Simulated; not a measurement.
# Quasiparticle gap of TiO2 (Rutile)

Wanted: the fundamental gap of TiO2 (Rutile) with a many-body correction, and what it costs.

Method: r2SCAN, then G0W0 on it, plane waves, PAW.

**What was measured.**

- Gap 3.05 eV: band gap; bulk crystal (literature experimental value) (quoted in “Hydrogen related defects in titanium dioxide at the interface to palladium”, 2021, arxiv:2112.05953).

- Gap 3.09 ± 0.06 eV: optical gap from Tauc plot assuming indirect allowed transition; UV/vis diffuse reflectance, Kubelka-Munk and Tauc analysis; film (30 nm ALD shell on quartz particles, grown at 200 C, annealed in air at 500 C; rutile-rich with some anatase) on SiO2 (quartz particles) (“Defect-Mediated Crystallization of the Particulate TiO2 Photocatalyst Grown by Atomic Layer Deposition”, 2024, pmc:11726664).

- Gap 3.03 eV: experimental band gap, quoted; bulk crystal (quoted in “Polaron-induced phonon localization and stiffening in rutile TiO2”, 2016, arxiv:1612.05679).

- Gap 3.28 eV: optical bandgap after anatase to rutile transformation; spectroscopic ellipsometry; film (polycrystalline sol-gel film on Si(100), annealed at high temperature below 800 °C) (“Photocatalytic Performance of Sol-Gel Prepared TiO2 Thin Films Annealed at Various Temperatures”, 2023, pmc:10419699).

Report form: the programs' logs are mostly left out.

## (1) The structure

The structure is tetragonal, space group P4_2/mnm (No. 136). The conventional cell has a = 4.592 Å, b = 4.592 Å, c = 2.957 Å, α = 90.00°, β = 90.00°, γ = 90.00°. Ti has 6 O at 1.95 to 1.98 Å nearest. O has 3 Ti at 1.95 to 1.98 Å nearest. Farther neighbours and most contacts between anions are not listed.

The cell and positions come from the Crystallography Open Database and are kept as given unless a step says otherwise. The default PAW set here is soft_2. Its files were made with PBE.

## (2) The r2SCAN band structure

Levels along a band path, at the cheap level, show where the edges lie and whether the meshes to come will hold them.

This step: DFT, r2SCAN, plane waves, PAW.

input.yaml reads:

```yaml
crystal:
  lattice:
    - [4.5922, 0.0, 0.0]
    - [0.0, 4.5922, 0.0]
    - [0.0, 0.0, 2.9574]
  atoms:
    - { symbol: Ti, position: [0.0, 0.0, 0.0] }
    - { symbol: Ti, position: [0.5, 0.5, 0.5] }
    - { symbol: O, position: [0.30496, 0.30496, 0.0] }
    - { symbol: O, position: [0.19504, 0.80496, 0.5] }
    - { symbol: O, position: [0.69504, 0.69504, 0.0] }
    - { symbol: O, position: [0.80496, 0.19504, 0.5] }
kpoints:
  mp_grid: { grid: [6, 6, 8] }
  band_path:
    path:
      - [[0.0, 0.0, 0.0], [0.0, 0.5, 0.0], [0.5, 0.5, 0.0], [0.0, 0.0, 0.0], [0.0, 0.0, 0.5], [0.0, 0.5, 0.5], [0.5, 0.5, 0.5], [0.0, 0.0, 0.5]]
      - [[0.0, 0.5, 0.0], [0.0, 0.5, 0.5]]
      - [[0.5, 0.5, 0.0], [0.5, 0.5, 0.5]]
    npoints: 10
hamiltonian:
  xc: r2scan
scf:
  occupations: { method: fermi_dirac, width: 0.02 }
  n_extra_bands: 6
output:
  eigenvalues: true
  forces: true
  stress: true
  write_density: true
  write_potential: true
  elf: true
  volumetric_format: npy
```

Command:

```
$ dft run input.yaml --threads 2 --pin off --max-ram 92160MiB --backend cuda --events-out ev --progress --plain --runs-dir out --devices 1 --max-vram 13GiB  # rebuilt from the run's record
```

Run time: 4.2 s. Hardware: 1 × NVIDIA H100 80GB HBM3 (shared by 6 runs) with 2 threads of AMD EPYC 7R13 (Zen 3), shared host; peak memory 1.1 GiB; 5.6 s of CPU time.

This step gave:

```yaml
pressure: 0.2004 GPa
filled_bands: 24
gap: 2.231 eV
valence_top_at: Γ
conduction_bottom_at: Γ
least_direct_gap: 2.231 eV
```

The gap is direct, at Γ.

The electronic bands at the labelled points (eV, zero at the top of the highest nominally filled band):

| point | band 21 | band 22 | band 23 | band 24 | band 25 | band 26 | band 27 | band 28 |
| --- | --- | --- | --- | --- | --- | --- | --- | --- |
| Γ | -0.75 | -0.47 | -0.47 | 0.00 | 2.23 | 2.57 | 2.77 | 2.86 |
| halfway | -1.46 | -1.10 | -0.85 | -0.24 | 2.53 | 2.89 | 3.08 | 3.15 |
| X | -1.69 | -1.69 | -0.77 | -0.77 | 2.92 | 2.92 | 3.38 | 3.38 |
| halfway | -1.53 | -1.53 | -1.11 | -1.11 | 2.64 | 2.64 | 3.13 | 3.13 |
| M | -1.37 | -1.37 | -1.10 | -1.10 | 2.28 | 2.28 | 2.88 | 2.88 |
| halfway | -1.79 | -1.19 | -1.13 | -0.42 | 2.31 | 2.87 | 2.97 | 3.38 |
| Γ | -0.75 | -0.47 | -0.47 | 0.00 | 2.23 | 2.57 | 2.77 | 2.86 |
| halfway | -1.84 | -1.50 | -1.50 | -0.49 | 2.59 | 2.93 | 3.20 | 3.48 |
| Z | -2.40 | -2.40 | -1.47 | -1.47 | 3.31 | 3.31 | 3.55 | 3.55 |
| halfway | -1.82 | -1.82 | -1.66 | -1.66 | 2.80 | 2.80 | 3.56 | 3.56 |
| R | -2.07 | -2.07 | -1.08 | -1.08 | 2.28 | 2.28 | 3.58 | 3.58 |
| halfway | -1.56 | -1.56 | -0.92 | -0.92 | 2.53 | 2.53 | 3.59 | 3.59 |
| A | -1.31 | -1.31 | -0.71 | -0.71 | 2.94 | 2.94 | 3.59 | 3.59 |
| halfway | -1.87 | -1.59 | -1.42 | -1.22 | 2.46 | 3.12 | 3.56 | 3.57 |
| Z | -2.40 | -2.40 | -1.47 | -1.47 | 3.31 | 3.31 | 3.55 | 3.55 |
| jump to X | -1.69 | -1.69 | -0.77 | -0.77 | 2.92 | 2.92 | 3.38 | 3.38 |
| halfway | -2.02 | -2.02 | -0.87 | -0.87 | 2.92 | 2.92 | 3.57 | 3.57 |
| R | -2.07 | -2.07 | -1.08 | -1.08 | 2.28 | 2.28 | 3.58 | 3.58 |
| jump to M | -1.37 | -1.37 | -1.10 | -1.10 | 2.28 | 2.28 | 2.88 | 2.88 |
| halfway | -1.81 | -1.81 | -1.40 | -1.40 | 3.06 | 3.06 | 3.24 | 3.24 |
| A | -1.31 | -1.31 | -0.71 | -0.71 | 2.94 | 2.94 | 3.59 | 3.59 |

Valence density in the ab plane at fractional z = 0.000, with atoms of Ti and O within 0.2 Å of it. It is the smooth field of the valence electrons, not physical close to the nuclei.

Ten even steps from '_' (0.0 e/Å³) to '@' (9.6 e/Å³), each cell a mean:
```
%%++..__________________::##
--::____________________..::
________________..::--..____
________________::****--____
________________::****::____
________________..::::..____
____________________________
______......________________
______--++==..______________
____..++##++..______________
____..--++--..______________
....__....________________..
##==..__________________::++
@@##..__________________--%%
```
Columns run along a (4.6 Å), rows up along b (4.6 Å). Atoms in or near the plane, at fractional coordinates: Ti at (0.00, 0.00), O at (0.30, 0.30), O at (0.70, 0.70).

ELF in the ab plane at fractional z = 0.000, with atoms of Ti and O within 0.2 Å of it. It is the smooth field of the valence electrons, not physical close to the nuclei.

Ten even steps from '0' (0.02) to '9' (0.81), each cell a mean:
```
36400000343166
65100004798436
21000027999941
00000038966983
00000038966994
00011115999973
00367521588740
03899962133200
16997895100000
16984797100000
03898996100000
53389983000014
57336630000156
05501100000263
```
Columns run along a (4.6 Å), rows up along b (4.6 Å). Atoms in or near the plane, at fractional coordinates: Ti at (0.00, 0.00), O at (0.30, 0.30), O at (0.70, 0.70).

## (3) The quasiparticle correction

Now the one-shot GW correction: screening in the RPA, then the self-energy of the levels asked for.

This step: G0W0 on r2SCAN, plane waves, PAW.

input.yaml, the sections that differ from step 2:

```yaml
kpoints:
  mp_grid: { grid: [4, 4, 6] }
scf:
  occupations: { method: fixed }
gw:
  n_empty_bands: 493
  ecut_chi: 230.0
  qp_bands: [v2, c2]
  qp_kpoints: band_edges
  screening: { model: contour_deformation }
# crystal, hamiltonian: as in step 2
# output: removed
```

The job ended after 45 s (1 × NVIDIA H100 80GB HBM3 (shared by 6 runs) with 2 threads; peak memory 2.4 GiB; 79 s of CPU time).

This step gave:

```yaml
bands_summed: 517
rpa_eps_infinity_on_this_mesh_eigenvalues: 6.263, 6.263, 7.455
plane_waves_in_the_screening_matrix: 507
q_points_in_the_mesh: 96
g0w0_gap_on_the_mesh: 3.264 eV
k_of_the_valence_top: 0, 0, 0
k_of_the_conduction_bottom: 0, -0.5, -0.5
starting_gap_on_the_mesh: 2.231 eV
z_at_the_valence_top: 0.7141
z_at_the_conduction_bottom: 0.7237
least_direct_g0w0_gap_on_the_computed_points: 3.306 eV
```

The gap on the mesh goes from 2.23 eV to 3.26 eV, a correction of +1.03 eV, though a band edge has moved to another state.

Limits: finite bands, cutoff and mesh. v1 is the top filled band, c1 the lowest empty one. Levels before and after the correction, in eV, zero at the valence-band top of each column:

|  | conduction bottom | valence top |
| --- | --- | --- |
| Kohn-Sham | 2.23 | 0.00 |
| G0W0 | 3.26 | 0.00 |

|  | level | occupation | energy (eV) |
| --- | --- | --- | --- |
| Kohn-Sham | Γ v2 | 2 | -0.472 |
| Kohn-Sham | Γ v1 | 2 | 0.000 |
| Kohn-Sham | Γ c1 | 0 | 2.231 |
| Kohn-Sham | Γ c2 | 0 | 2.567 |
| Kohn-Sham | (0 -0.5 -0.5) v2-v1 | 2 | -1.083 |
| Kohn-Sham | (0 -0.5 -0.5) c1-c2 | 0 | 2.275 |
| G0W0 | Γ v2 | 2 | -0.481 |
| G0W0 | Γ v1 | 2 | 0.000 |
| G0W0 | Γ c1 | 0 | 3.306 |
| G0W0 | Γ c2 | 0 | 3.577 |
| G0W0 | (0 -0.5 -0.5) v2-v1 | 2 | -1.134 |
| G0W0 | (0 -0.5 -0.5) c1-c2 | 0 | 3.264 |

Mean over the mesh in bins of 0.25 1/Å. The static inverse dielectric function, diagonal by length of q+G:

| length of q+G (Å⁻¹) | static inverse dielectric function, diagonal |
| --- | --- |
| 0.35 | 0.177 |
| 0.53 | 0.213 |
| 0.80 | 0.271 |
| 1.05 | 0.338 |
| 1.25 | 0.394 |
| 1.51 | 0.464 |
| 1.77 | 0.532 |
| 2.00 | 0.589 |
| 2.25 | 0.641 |
| 2.51 | 0.690 |
| 2.76 | 0.733 |
| 3.00 | 0.767 |
| 3.25 | 0.795 |
| 3.50 | 0.820 |
| 3.76 | 0.841 |
| 4.25 | 0.874 |
| 4.50 | 0.889 |
| 4.75 | 0.901 |
| 5.00 | 0.912 |
| 5.26 | 0.922 |
| 5.50 | 0.931 |
| 5.75 | 0.940 |
| 6.00 | 0.947 |
| 6.25 | 0.954 |
| 6.50 | 0.960 |
| 6.75 | 0.966 |
| 7.00 | 0.971 |
| 7.25 | 0.975 |
| 7.50 | 0.979 |
| 7.70 | 0.981 |

How the two edges are built up, in eV (the quasiparticle level is the starting level plus Σx plus Σc less Vxc):

| run | edge | start | Σx | Σc | Vxc | Z | QP |
| --- | --- | --- | --- | --- | --- | --- | --- |
| G0W0 | valence top | 8.82 | -26.20 | 4.30 | -21.75 | 0.71 | 8.66 |
| G0W0 | conduction bottom | 11.09 | -13.00 | -7.05 | -20.88 | 0.72 | 11.93 |

 Where G0W0 reorders the edges (G0W0), the two states listed lie further apart at the start than the starting gap.

## (4) Summary of results

* r2SCAN gap: 2.23 eV, direct
* G0W0 gap on the mesh: 3.26 eV, from k = Γ to k = (0.000, -0.500, -0.500)
* GW settings: 4×4×6 mesh, 493 empty bands, screening to 230 eV
* known limits: not at the basis limit

In words: The correction moves the gap on the mesh from 2.23 eV to 3.26 eV (+1.03 eV). The two states that bound the G0W0 gap shift by −0.16 and +0.83 eV on the run's own scale. G0W0 reorders the edges: its gap runs from Γ to (0.000, -0.500, -0.500), states that lie 2.27 eV apart in r2SCAN. Like for like they move by +0.99 eV; the correction varies over the zone, so a rigid shift is only rough here. Z is 0.71 and 0.72 at the edges, as usual for well-defined quasiparticles. The GW step took 45 s, about 11 times the 4.2 s of the r2SCAN step. Bands and cutoff are finite, so the gap is not at the basis limit. The miss can reach some tenths of an eV and take either sign; the mesh is an error of its own. Against experiment, by G0W0@r2SCAN: the gap of 3.26 eV lies +0.21 eV from the measured 3.05 eV (kind not stated, quoted 2021); the gap of 3.26 eV lies +0.17 eV from the measured 3.09 ± 0.06 eV (indirect, on SiO2 (quartz particles), 2024); the gap of 3.26 eV lies +0.23 eV from the measured 3.03 eV (kind not stated, quoted 2016); the gap of 3.26 eV lies −0.02 eV from the measured 3.28 eV (optical, 2023). An exciton line or allowed optical edge lies below the quasiparticle gap by the binding energy; a forbidden edge can push the onset above it. The calculation has static nuclei and no excitons; a measured gap holds zero-point and thermal motion, which mostly lowers it.

[Paths, hosts, dates, memory and timing lines, banners, echoed tables and standing remarks are left out of the program output.]

[Logs are printed without paths, hosts, clocks, repeated set-up lines and the standing remarks that a program may print on its own settings, such as how far it seeks lower states.]

[Runs of the session that timed out or met a known fault of the program may be left out.]

[Cells called generated may have been cut or substituted from an entry of the Crystallography Open Database or the Materials Project.]

[Hosts, paths, dates, database ids (printed as entryN), source tags and the programs' standing remarks are cut or masked in the printed files.]
